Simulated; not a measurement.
# BaCeO3 (Pm-3m): following an unstable mode, part 2 of 2

Which phase does BaCeO3 (Pm-3m) fall into along its unstable mode, and how much energy does it gain?

DFT PBEsol+U, scalar-relativistic, plane waves, PAW.

So far. Step 5 (Energy along the mode, all amplitudes (two of the runs …): The lowest of the steps tried is the last one, at 0.6 Å, 51.2 meV/atom below the parent; the bottom of the well need not coincide with a step. Step 7 (The new phase in its own primitive cell): The largest force component left is 0.16 meV/Å and the pressure is 0.001 GPa, within the tolerances set. The cell now holds 16.85 Å³/atom. The relaxed cell has a, b, c = 6.188, 8.720, 6.246 Å (conventional setting).

The database entry behind the starting cell is an old determination (1934), so it need not match the best structure at ambient conditions.

### 8. Modes of the new phase

A relaxed structure may still be a saddle point, so its zone-centre modes are computed. The response to a homogeneous field gives the Born charges and the dielectric tensor.

The input, input.yaml:

```yaml
crystal:
  lattice:
    - [-3.0937664401, 4.3597637519, 3.1232423802]
    - [3.0937664401, -4.3597637519, 3.1232423802]
    - [3.0937664401, 4.3597637519, -3.1232423802]
  atoms:
    - { symbol: Ba, position: [0.7622243956, 0.0122243956, 0.75] }
    - { symbol: Ba, position: [0.2377756044, 0.9877756044, 0.25] }
    - { symbol: Ce, position: [0.0, 0.5, 0.5] }
    - { symbol: Ce, position: [0.5, 0.5, 0.0] }
    - { symbol: O, position: [0.6597685452, 0.4097685452, 0.25] }
    - { symbol: O, position: [0.3402314548, 0.5902314548, 0.75] }
    - { symbol: O, position: [0.8016104184, 0.0, 0.3016104184] }
    - { symbol: O, position: [0.1983895816, 0.0, 0.6983895816] }
    - { symbol: O, position: [0.1983895816, 0.5, 0.1983895816] }
    - { symbol: O, position: [0.8016104184, 0.5, 0.8016104184] }
kpoints:
  mp_grid: { grid: [4, 4, 4] }
hamiltonian:
  xc: pbesol
  hubbard: { sites: [{ species: Ce, l: f, u_eff: 5.0 }] }
scf:
  occupations: { method: fixed }
  convergence: { dr2_threshold: 1.0e-10 }
output:
  eigenvalues: true
phonons:
  method: dfpt
  dielectric: true
  rigid_motions: translations
```

Command:

```sh
$ dft run input.yaml --threads 8 --pin off --max-ram 14336MiB --backend cpu --events-out ev --progress --plain --runs-dir out
```

Run time: 2.5 min. Hardware: 8 threads of AMD EPYC 7R43, shared host; peak memory 4.8 GiB.

Numbers from this step:

```
sum-rule residual before enforcement                    : 7.22e-5 eV/Å²
miss of the charge sum rule                             : 0.01534 e
estimated error of the dielectric tensor                : 0.03124
estimated error of the Born charges                     : 0.02955 e
point group                                             : mmm
highest optical mode at the zone centre (no LO-TO term) : 680.5 cm⁻¹
lowest optical zone-centre mode                         : 60.07 cm⁻¹
mean high-frequency dielectric constant                 : 5.067
largest Born charge (third of the trace)                : 5.629 e
mean static dielectric constant                         : 32.76
top of the zone-centre spectrum with the field          : 680.5 cm⁻¹
```

Without the LO-TO term. Patterns of degenerate modes are one choice out of their space. Modes at Γ, with each element's share of the kinetic energy:

```tsv
mode	frequency (cm⁻¹)	symmetry	Ba %	Ce %	O %
1	0.0	acoustic	42	43	15
2	0.0	acoustic	42	43	15
3	0.0	acoustic	42	43	15
4	60.1	B2g	67	0	33
5	69.5	B3u	42	11	47
6	84.8	B1g	0	0	100
7	97.9	B3g	99	0	1
8	111.7	Ag	99	0	1
9	114.4	B2u	57	29	14
10	121.1	B2g	30	0	70
11	130.6	B1u	57	33	10
12	153.2	B3u	14	13	73
13	177.9	B2u	0	53	47
14	180.6	Au	0	31	69
15	186.9	B3u	2	29	69
16	191.1	B1u	0	73	27
17	226.2	B1u	0	37	63
18	227.9	Au	0	69	31
19	242.6	B2u	1	72	27
20	247.2	Ag	1	0	99
21	278.6	B1u	0	11	88
22	287.7	B3g	1	0	99
23	288.5	B2g	3	0	97
24	322.8	Ag	0	0	100
25	342.8	B3g	0	0	100
26	362.7	B1g	0	0	100
27	366.4	B2u	0	2	98
28	382.2	B3u	0	4	96
29	400.9	B1u	0	2	97
30	680.5	B3g	0	0	100
```

Displacements in mode 4 (60.1 cm⁻¹), the largest set to 1:
```
Ba1  0.54  0.00  0.00
Ba2 -0.54  0.00  0.00
Ce3  0.00  0.00  0.00
Ce4  0.00  0.00  0.00
O5  -1.00  0.00  0.00
O6   1.00  0.00  0.00
O7   0.00  0.32  0.00
O8   0.00 -0.32  0.00
O9   0.00  0.32  0.00
O10  0.00 -0.32  0.00
```

Displacements in mode 15 (186.9 cm⁻¹), the largest set to 1:
```
Ba1 -0.13  0.00  0.00
Ba2 -0.13  0.00  0.00
Ce3  0.44  0.00  0.00
Ce4  0.44  0.00  0.00
O5  -0.80  0.00  0.00
O6  -0.80  0.00  0.00
O7  -1.00  0.00  0.85
O8  -1.00  0.00  0.85
O9  -1.00  0.00 -0.85
O10 -1.00  0.00 -0.85
```

Optical modes at the zone centre, without and with the macroscopic field of the longitudinal modes; each column is sorted by frequency, so a row need not hold one and the same mode. Modes with and without the field, by row:

```tsv
rank among optical modes	no field (cm⁻¹)	q along (1, 0, 0) (cm⁻¹)	q along (0, 1, 0) (cm⁻¹)	q along (0, 0, 1) (cm⁻¹)
1	60.1	60.1	60.1	60.1
2	69.5	84.8	69.5	69.5
3	84.8	97.9	84.8	84.8
4	97.9	101	97.9	97.9
5	111.7	111.7	111.7	111.7
6	114.4	114.4	121.1	114.4
7	121.1	121.1	121.3	121.1
8	130.6	130.6	130.6	135.5
9	153.2	153.2	153.2	153.2
10	177.9	177.9	180.6	177.9
11	180.6	180.6	186.9	180.6
12	186.9	191.1	191.1	186.9
13	191.1	226.2	211.5	204.5
14	226.2	227.9	226.2	227.9
15	227.9	242.6	227.9	242.6
16	242.6	247.2	247.2	247.2
17	247.2	253.3	278.6	259.9
18	278.6	278.6	287.7	287.7
19	287.7	287.7	288.5	288.5
20	288.5	288.5	288.5	319.9
21	322.8	322.8	322.8	322.8
22	342.8	342.8	342.8	342.8
23	362.7	362.7	362.7	362.7
24	366.4	366.4	382.2	366.4
25	382.2	400.9	400.9	382.2
26	400.9	588.2	573.7	596.6
27	680.5	680.5	680.5	680.5
```

Born charge (rows field, columns displacement) (e), principal values of the symmetric part by kind of site:

```tsv
atom	atoms with these values	low	middle	high	mean
Ba1	2	2.50	2.62	2.90	2.68
Ce3	2	5.48	5.51	5.90	5.63
O5	2	-4.63	-2.09	-1.59	-2.77
O7	4	-4.69	-1.82	-1.79	-2.77
```

In full for O7:

```
-3.26  0.00 -1.45
 0.00 -1.79  0.00
-1.42  0.00 -3.25
```

High-frequency dielectric tensor:

```
5.01 0.00 0.00
0.00 5.05 0.00
0.00 0.00 5.15
```

Static dielectric tensor (ions relaxed, fixed cell):

```
45.98  0.00  0.00
 0.00 27.79  0.00
 0.00  0.00 24.50
```

Transverse modes. Lines of the infrared spectrum (strongest = 100):

```tsv
position (cm⁻¹)	lines merged	relative intensity
60	1	0.0
70	1	18
85	1	0.0
98	1	0.0
112	1	0.0
114	1	7.9
121	1	0.0
130	1	6.0
153	1	0.0
178	1	47
181	1	0.0
187	1	47
191	1	31
226	1	39
228	1	0.0
243	1	31
247	1	0.0
279	1	19
288	2	0.0
323	1	0.0
343	1	0.0
363	1	0.0
366	1	81
382	1	100
401	1	80
680	1	0.0
```

Before it was imposed, the acoustic sum rule was missed by 7.2e-5 eV/Å² and the charge sum rule by 0.015 e. Small misses are needed for a sound result but don't prove that mesh and cutoff are converged. The lowest optical mode is real, 60.1 cm⁻¹.

### 9. The phases reached

The phases reached along the modes that were followed are set side by side.

Energies are those of the first relaxation, on the mesh of the frozen mode; space group, volume and gap are those of the last relaxation. Phases, by row:

```tsv
mode frozen in	space group	energy from parent (meV/atom)	volume (Å³/atom)	gap on mesh (eV)	lowest zone-centre optical mode (cm⁻¹)	largest shift (Å)
parent	Pm-3m	0	17.36	2.881	–	–
q = (-0.5, -0.5, -0.5), 173i cm⁻¹	I4/mcm	-54.39	16.85	2.784	-87.3	0.562
q = (-0.5, -0.5, -0.5), 173i cm⁻¹	R-3c	-59.96	16.88	2.769	-40.6	0.475
q = (-0.5, -0.5, -0.5), 173i cm⁻¹	Imma	-62.89	16.85	2.767	60.1	0.564
```

### 10. Results

```json
{
  "unstable mode of the parent": "q = (-0.5, -0.5, -0.5), 173i cm⁻¹",
  "depth at the lowest point sampled": "51.2 meV/atom",
  "largest atomic shift at that point": "0.6 Å",
  "space group reached (within 0.01 Å)": "Imma",
  "energy gained over the parent (first relaxation, on the mesh of the frozen mode)": "62.9 meV/atom",
  "volume per atom, phase reached": "16.9 Å³",
  "gap on the k-mesh, phase reached": "2.77 eV",
  "lowest optical zone-centre mode, phase reached": "60.1 cm⁻¹",
  "highest optical mode at the zone centre (no LO-TO term), phase reached": "680 cm⁻¹"
}
```

In words: Along this mode the structure falls into Imma, 62.9 meV/atom below the parent. At the parent's cell the well is 51.23 meV/atom deep on the steps tried, with its lowest point at a shift of 0.6 Å. That is the last step tried, so the steps alone don't bracket the bottom of the well. Relaxing atoms and cell changes the gain by +11.66 meV/atom against the lowest step (energies at zero smearing). The new phase has no imaginary mode at the zone centre of its cell; other wavevectors were not checked. Of the 3 patterns followed to their end from this parent, this one reaches the lowest energy. Each path keeps the symmetry of its pattern, so a lower phase may lie along a pattern not tried. Spin-orbit coupling is left out, which can matter for the heavy elements here.

[Logs are printed without paths, hosts, clocks, repeated set-up lines and the standing remarks that a program may print on its own settings, such as how far it seeks lower states.]

[Hosts, paths, dates, database ids (printed as entryN), source tags and the programs' standing remarks are cut or masked in the printed files.]
